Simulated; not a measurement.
# NaWO3: which magnetic order is lowest

Wanted: the moments of NaWO3 and the energy of each order that was tried.

Method: r²SCAN with U = 0.75 eV on W d; plane-wave spin-polarised DFT, collinear, default PAW files, self-consistent single point.

The database entry behind the starting cell is an old determination (1949), so it need not match the best structure at ambient conditions.

### 1. The structure

The structure is cubic, space group Pm-3m (No. 221). The conventional cell has a = 3.860 Å, b = 3.860 Å, c = 3.860 Å, α = 90.00°, β = 90.00°, γ = 90.00°. Nearest to Na lie 12 O at 2.73 Å. Nearest to W lie 6 O at 1.93 Å. Nearest to O lie 2 W at 1.93 Å and 4 Na at 2.73 Å. Farther neighbours and most contacts between anions are not listed.

### 2. Run 1 (ferro +)

The density is converged from the given moments; the state reached depends on that start.

All moments start parallel, the simplest order.

File input.yaml:

```yaml
crystal:
  lattice:
    - [3.86, 0.0, 0.0]
    - [0.0, 3.86, 0.0]
    - [0.0, 0.0, 3.86]
  atoms:
    - { symbol: Na, position: [0.0, 0.0, 0.0] }
    - { symbol: W, position: [0.5, 0.5, 0.5], spin: 1.0 }
    - { symbol: O, position: [0.5, 0.5, 0.0] }
    - { symbol: O, position: [0.0, 0.5, 0.5] }
    - { symbol: O, position: [0.5, 0.0, 0.5] }
magnetization:
  spin_polarized: true
kpoints:
  mp_grid: { grid: [8, 8, 8] }
hamiltonian:
  xc: r2scan
  hubbard:
    sites: [{ species: W, l: d, u_eff: 0.75 }]
    projectors: ortho-atomic
scf:
  occupations: { method: fermi_dirac, width: 0.05 }
checkpoint:
  write: ground.run
  compress: false
  write_wavefunctions: false
  write_every: 100000
```

Launch:

```console
dft run input.yaml --threads 4 --pin off --max-ram 8192MiB --backend cpu --events-out ev --progress --plain --runs-dir out
```

Numbers of over 12 decimals in the logs are rounded to 6 here.

The program printed:

```text
Engine: dft, x86_64-unknown-linux-gnu
Pseudopotentials: kind: paw
Pseudopotential: Na, paw, valence charge 9, recommended cutoff 500 eV (meta_gga), Na.paw
Pseudopotential: W, paw, valence charge 14, recommended cutoff 500 eV (meta_gga), W.paw
Pseudopotential: O, paw, valence charge 6, recommended cutoff 500 eV (meta_gga), O.paw
Functional definition: r2SCAN
  parameter k0 = 0.174
  parameter k1 = 0.065
  parameter a1 = 4.9479
  exchange = r2scan_x(k0 = k0, k1 = k1, a1 = a1)
  correlation = r2scan_c
Crystal: 5 atoms, lattice volume = 57.512 Å³
Basis set: ecut = 500 eV, 1419 PW (Γ), exchange–correlation on 120×120×120 points (64 copies of the dense FFT grid, shifted against one another)
Bands: 26, of which v1, the nominal top of the filled ones, is band 21 counted from 1 (20 counted from 0)
Symmetry: 48 space group operations
Space group: Pm-3m (ITA 221), of the structure as read, at distance tolerance 3.9e-5 Å
Magnetic group: BNS 221.92 (UNI 1594), of the structure as read, at distance tolerance 3.9e-5 Å
k-points: 35 of 512
Non-local potential: Na, projectors of the file, l = 0: 3, l = 1: 2, l = 2: 1
Non-local potential: W, projectors of the file, l = 0: 3, l = 1: 2, l = 2: 2, l = 3: 1
Non-local potential: O, projectors of the file, l = 0: 2, l = 1: 2, l = 2: 1
PAW form: soft (Blöchl's): semilocal exchange-correlation on the pseudo side does not see the compensation charge
PAW frozen core: Na, regenerated for the run's functional (the file was generated under x = pbe(κ = 0.804, μ = 0.219515), c = pbe(β = 0.066725))
PAW frozen core: W, regenerated for the run's functional (the file was generated under x = pbe(κ = 0.804, μ = 0.219515), c = pbe(β = 0.066725))
PAW frozen core: O, regenerated for the run's functional (the file was generated under x = pbe(κ = 0.804, μ = 0.219515), c = pbe(β = 0.066725))
PAW one-centre angular grid: Na, 302 points (default); XC on 339 of its mesh's 2595 points in the sphere
PAW one-centre angular grid: W, 590 points (default); XC on 160 Gauss nodes
PAW one-centre angular grid: O, 302 points (default); XC on 160 Gauss nodes
Initial density: superposition of atomic densities (chi_scale 0.1, normalization cell, long waves kept (reshape's long-wave potential 0.01 eV rms))
Starting moments: Σ|m| = 1 μB on 1 of 5 sites
Initial wavefunctions: pseudopotential atomic-orbital guess
Functional: x = r2scan, c = r2scan; τ floored in thin density (d = 2e-4 eV/Å³)
SCF iter   1: F=—  HF=-13596.394074 eV  |F-HF|=—  |Δ(HF+E_count)|=         —  Δρ=6.81e-2 (↑6.81e-2 ↓5.96e-2)  dr2=8.20e0  dr2_τ=2.07e-1  dr2_m=2.38e-1  M=0.269 μB ∫|m|=0.361 μB  β_m=0.30  ethr=3.10e-3  ⟨swp⟩=5.8  Hψ=8224  notcnv=0
preconditioner: auto → Kerker (q_TF=auto, 2.579 Å⁻¹)  [metal: Δε(μ)=0.020 eV  Ē_g=14.567 eV  σ=0.050 eV  W_gap=0.10  n_scr=18 (ndim 8)  ℏωp=24.5 eV  f_vac=0.000  D(μ)=1.90/eV (n_scr^D=18)]
spin=Collinear: Kerker preconditioning applied to the charge; magnetization (m = ρ↑ − ρ↓) channel mixes plain (no charge-response kernel on spin).
SCF iter   2: F=—  HF=-13595.126653 eV  |F-HF|=—  |Δ(HF+E_count)|=    1.27e0  Δρ=4.37e-2 (↑4.37e-2 ↓3.66e-2)  dr2=3.18e0  dr2_τ=4.16e-2  dr2_m=1.41e-1  M=0.174 μB ∫|m|=0.278 μB  β_m=0.30  ethr=3.10e-3  ⟨swp⟩=2.0  Hψ=4077  notcnv=0  defer=55  κ⁻¹=1.0e0(r=1)
SCF iter   3: F=—  HF=-13594.471226 eV  |F-HF|=—  |Δ(HF+E_count)|=   6.55e-1  Δρ=2.10e-2 (↑2.10e-2 ↓2.02e-2)  dr2=5.28e-1  dr2_τ=3.21e-2  dr2_m=7.21e-2  M=0.157 μB ∫|m|=0.256 μB  β_m=0.30  ethr=3.10e-3  ⟨swp⟩=2.7  Hψ=3644  notcnv=0  defer=56  κ⁻¹=7.4e-3(r=2)
SCF iter   4: F=—  HF=-13594.408115 eV  |F-HF|=—  |Δ(HF+E_count)|=   6.31e-2  Δρ=1.08e-2 (↑1.08e-2 ↓9.78e-3)  dr2=9.90e-2  dr2_τ=1.77e-3  dr2_m=3.72e-2  M=0.156 μB ∫|m|=0.234 μB  β_m=0.30  ethr=1.29e-3  ⟨swp⟩=3.2  Hψ=3712  notcnv=0  defer=60  κ⁻¹=9.4e-4(r=3)
SCF iter   5: F=—  HF=-13594.403178 eV  |F-HF|=—  |Δ(HF+E_count)|=   4.94e-3  Δρ=8.16e-3 (↑7.10e-3 ↓8.16e-3)  dr2=4.25e-2  dr2_τ=1.02e-3  dr2_m=1.95e-2  M=0.154 μB ∫|m|=0.215 μB  β_m=0.30  ethr=2.42e-4  ⟨swp⟩=2.5  Hψ=2887  notcnv=0  defer=60  κ⁻¹=8.2e-4(r=4)
SCF iter   6: F=—  HF=-13594.404500 eV  |F-HF|=—  |Δ(HF+E_count)|=   1.32e-3  Δρ=5.21e-3 (↑5.21e-3 ↓4.58e-3)  dr2=3.84e-3  dr2_τ=5.12e-4  dr2_m=1.06e-2  M=0.152 μB ∫|m|=0.197 μB  β_m=0.30  ethr=1.04e-4  ⟨swp⟩=2.1  Hψ=3563  notcnv=0  defer=57  κ⁻¹=5.1e-6(r=5)
SCF iter   7: F=—  HF=-13594.412666 eV  |F-HF|=—  |Δ(HF+E_count)|=   8.17e-3  Δρ=4.54e-3 (↑3.37e-3 ↓4.54e-3)  dr2=9.24e-3  dr2_τ=1.91e-4  dr2_m=5.85e-3  M=0.149 μB ∫|m|=0.183 μB  β_m=0.72  ethr=9.36e-6  ⟨swp⟩=2.1  Hψ=3528  notcnv=0  defer=57
Mixer restart at iter 7: flushing history
spin-set hold released at iteration 7 (site moments contracting): the magnetisation degrees of freedom join the quasi-Newton model from the next iteration; the mixer history was flushed
SCF iter   8: F=—  HF=-13594.414172 eV  |F-HF|=—  |Δ(HF+E_count)|=   1.51e-3  Δρ=2.12e-3 (↑1.45e-3 ↓2.12e-3)  dr2=2.61e-3  dr2_τ=8.62e-5  dr2_m=1.03e-3  M=0.140 μB ∫|m|=0.156 μB  β_m=1.20  ethr=9.36e-6  ⟨swp⟩=2.0  Hψ=2675  notcnv=0  defer=56  κ⁻¹=1.0e0(r=1)
SCF iter   9: F=—  HF=-13594.414730 eV  |F-HF|=—  |Δ(HF+E_count)|=   5.59e-4  Δρ=5.49e-4 (↑5.03e-4 ↓5.49e-4)  dr2=3.56e-4  dr2_τ=1.14e-5  dr2_m=3.98e-5  M=0.123 μB ∫|m|=0.126 μB  β_m=1.20  ethr=6.37e-6  ⟨swp⟩=2.0  Hψ=2701  notcnv=0  defer=56  κ⁻¹=4.8e-2(r=2)
[...]
SCF 1 converged in 25 iterations: F = -13594.415690 eV  dr2 = 3.38e-11
  greatest PAW one-centre occupation: 1.000 electrons in one spin orbital (limit 2), on the Na atom at site 0 (counted from 0), in its partial waves of l = 0
Starting moments: Σ|m| = 4 μB on 1 of 5 sites
[...]
preconditioner: auto → Resta (q_TF=auto, 2.579 Å⁻¹)  ε∞=3.8  [insulator: Δε(μ)=0.178 eV  Ē_g=14.715 eV  σ=0.050 eV  W_gap=0.63  n_scr=18 (ndim 8)  ℏωp=24.5 eV  f_vac=0.000  D(μ)=0.16/eV (n_scr^D=0)  ε∞_Penn≈3.8]
spin=Collinear: Resta preconditioning applied to the charge; magnetization (m = ρ↑ − ρ↓) channel mixes plain (no charge-response kernel on spin).
[...]
spin-set hold released at iteration 7 (site moments contracting): the magnetisation degrees of freedom join the quasi-Newton model from the next iteration; the mixer history was flushed
[...]
SCF iter  18: F=-13594.415676 eV  HF=-13594.415674 eV  |F-HF|=1.23e-6  |Δ(HF+E_count)|=   5.33e-6  Δρ=4.27e-5 (↑4.27e-5 ↓4.25e-5)  dr2=7.23e-9  dr2_τ=1.37e-7  dr2_m=9.54e-7  M=0.069 μB ∫|m|=0.070 μB  β_m=1.20  ethr=4.24e-11  ⟨swp⟩=4.0  Hψ=5525  notcnv=0  κ⁻¹=1.5e-7(r=8)
SCF iter  19: F=-13594.415677 eV  HF=-13594.415676 eV  |F-HF|=1.11e-6  |Δ(HF+E_count)|=   1.14e-6  Δρ=4.06e-5 (↑4.06e-5 ↓4.04e-5)  dr2=7.79e-9  dr2_τ=1.24e-7  dr2_m=8.62e-7  M=0.068 μB ∫|m|=0.069 μB  β_m=1.20  ethr=1.76e-11  ⟨swp⟩=3.6  Hψ=5033  notcnv=0  κ⁻¹=5.5e-9(r=8)
SCF iter  20: F=-13594.415686 eV  HF=-13594.415685 eV  |F-HF|=2.48e-7  |Δ(HF+E_count)|=   9.63e-6  Δρ=2.10e-5 (↑2.04e-5 ↓2.10e-5)  dr2=1.12e-8  dr2_τ=3.30e-8  dr2_m=2.23e-7  M=0.058 μB ∫|m|=0.059 μB  β_m=1.20  ethr=1.76e-11  ⟨swp⟩=5.0  Hψ=6846  notcnv=0  κ⁻¹=1.3e-7(r=8)
iter 21 did not close the SCF: its close was put off for a magnetic moment that had not settled (scf_convergence_deferred on its scf_iter line)
SCF iter  21: F=-13594.415688 eV  HF=-13594.415688 eV  |F-HF|=1.36e-7  |Δ(HF+E_count)|=   2.45e-6  Δρ=1.40e-5 (↑1.35e-5 ↓1.40e-5)  dr2=1.03e-8  dr2_τ=1.52e-8  dr2_m=9.76e-8  M=0.053 μB ∫|m|=0.054 μB  β_m=1.20  ethr=1.76e-11  ⟨swp⟩=4.6  Hψ=6365  notcnv=0  κ⁻¹=3.1e-6(r=8)
iter 22 did not close the SCF: its close was put off for a magnetic moment that had not settled (scf_convergence_deferred on its scf_iter line)
SCF iter  22: F=-13594.415690 eV  HF=-13594.415690 eV  |F-HF|=7.12e-9  |Δ(HF+E_count)|=   2.37e-6  Δρ=3.07e-6 (↑3.07e-6 ↓2.75e-6)  dr2=1.96e-9  dr2_τ=5.76e-10  dr2_m=3.79e-9  M=0.042 μB ∫|m|=0.043 μB  β_m=1.20  ethr=1.76e-11  ⟨swp⟩=1.0  Hψ=7594  notcnv=0  κ⁻¹=3.7e-6(r=8)
iter 23 did not close the SCF: its close was put off for a magnetic moment that had not settled (scf_convergence_deferred on its scf_iter line)
SCF iter  23: F=-13594.415690 eV  HF=-13594.415690 eV  |F-HF|=6.69e-10  |Δ(HF+E_count)|=   1.10e-7  Δρ=1.21e-6 (↑1.21e-6 ↓1.00e-6)  dr2=6.95e-10  dr2_τ=6.21e-11  dr2_m=2.88e-10  M=0.040 μB ∫|m|=0.041 μB  β_m=1.20  ethr=4.78e-12  ⟨swp⟩=1.0  Hψ=7041  notcnv=0  κ⁻¹=2.7e-5(r=8)
SCF iter  24: F=-13594.415690 eV  HF=-13594.415690 eV  |F-HF|=4.80e-10  |Δ(HF+E_count)|=   1.31e-8  Δρ=4.74e-7 (↑4.74e-7 ↓4.27e-7)  dr2=1.86e-10  dr2_τ=7.00e-12  dr2_m=1.75e-11  M=0.039 μB ∫|m|=0.040 μB  ethr=1.69e-12  ⟨swp⟩=1.0  Hψ=6860  notcnv=0
SCF 2 converged in 24 iterations: F = -13594.415690 eV  dr2 = 1.86e-10
this state was not tested for a lower state beside it, because the mixer in use, unlike msr1, does not test its closes by its own steps (another_mixer; see scf.mixing.algorithm and scf.lower_state_search)
SCF converged after 25 iterations
Magnetization: 0.0390 μB (20.5195 up, 20.4805 down)
Absolute magnetization: 0.0396 μB (∫|ρ↑−ρ↓|, with the PAW one-centre terms)
Spin contamination: 0.0000 ħ² per cell (⟨S²⟩ above its minimum at these occupations)
Per-site moments (μB) at R_I (Å): [(-1.0853703592214929e-5, 1.125891), (0.017206, 0.796125), (0.00120574, 0.796125), (0.00120574, 0.796125), (0.00120574, 0.796125)]
Free energy (F): -13594.415690 eV
Harris-Foulkes:  -13594.415690 eV  (|F-HF|=2.91e-11)
Internal energy: -13594.401754 eV  (E = F + TS)
E sigma→0 (E₀):  -13594.408722 eV
Entropy (-TS):   -0.013937 eV (-2.787 meV/atom)
Fermi energy:    11.625842 eV
--- Per-component energies (eV) ---
  E_band       = -448.023057
  E_kinetic    = 1103.173858
  E_local      = -3114.768173  (includes V_loc(G=0)·N_el)
  E_nonlocal   = 257.264853
  E_hartree    = 1098.097934
  E_xc         = -506.291432
  E_vxc        = -632.418135  (∫ρ·V_xc dr)
  E_hubbard    = 0.894398  (on-site DFT+U / exact-exchange correction)
  E_vhub       = 0.292110  (the Hubbard potential's part of the band-sum identity)
  E_paw        = -9340.695744  (= ΣΔE_a)
  E_vpaw       = -296.544011  (= ΣTr[D̂ρ^β])
  E_aug_tail   = 0.003140  (compensation charges beyond the density's cutoff)
  E_vtau       = 38.777165  (kinetic-family band-sum trace: ∫τ·v_τ [+ j·A + Jᵃ·Aᵃ] dr)
  E_ewald      = -3091.370548
  E_core_change = -0.710039  (= ΣΔE_core)
  E_smearing   = -0.013937  (= −TS)
  E_closure    = -0.000000  (closes the sum)
  Σ components = -13594.415690   (vs F -13594.415690, Δ=0.00e0)
Occupation matrices written to <dir>
```

It took 12 s on 4 threads of Intel Xeon 6975P-C (Granite Rapids), shared host; peak memory 0.69 GiB.

Site moment by atom:

```csv
atom,site moment (μB)
Na1,0.0000
W2,0.0172
O3,0.0012
O4,0.0012
O5,0.0012
```

The run ends non-magnetic by the rule used here (no moment over 0.15 μB; the largest is 0.017).

[end of part 1 of 2]

[Logs and program files are shortened in this print: banners, set-up blocks, solver, clock and traceback lines can be left out without a mark of their own.]

[Logs are printed without paths, hosts, clocks, repeated set-up lines and the standing remarks that a program may print on its own settings, such as how far it seeks lower states.]

[Hosts, paths, dates, database ids (printed as entryN), source tags and the programs' standing remarks are cut or masked in the printed files.]

[Where a cell is said to come from a database of computed structures, the database is the Materials Project.]
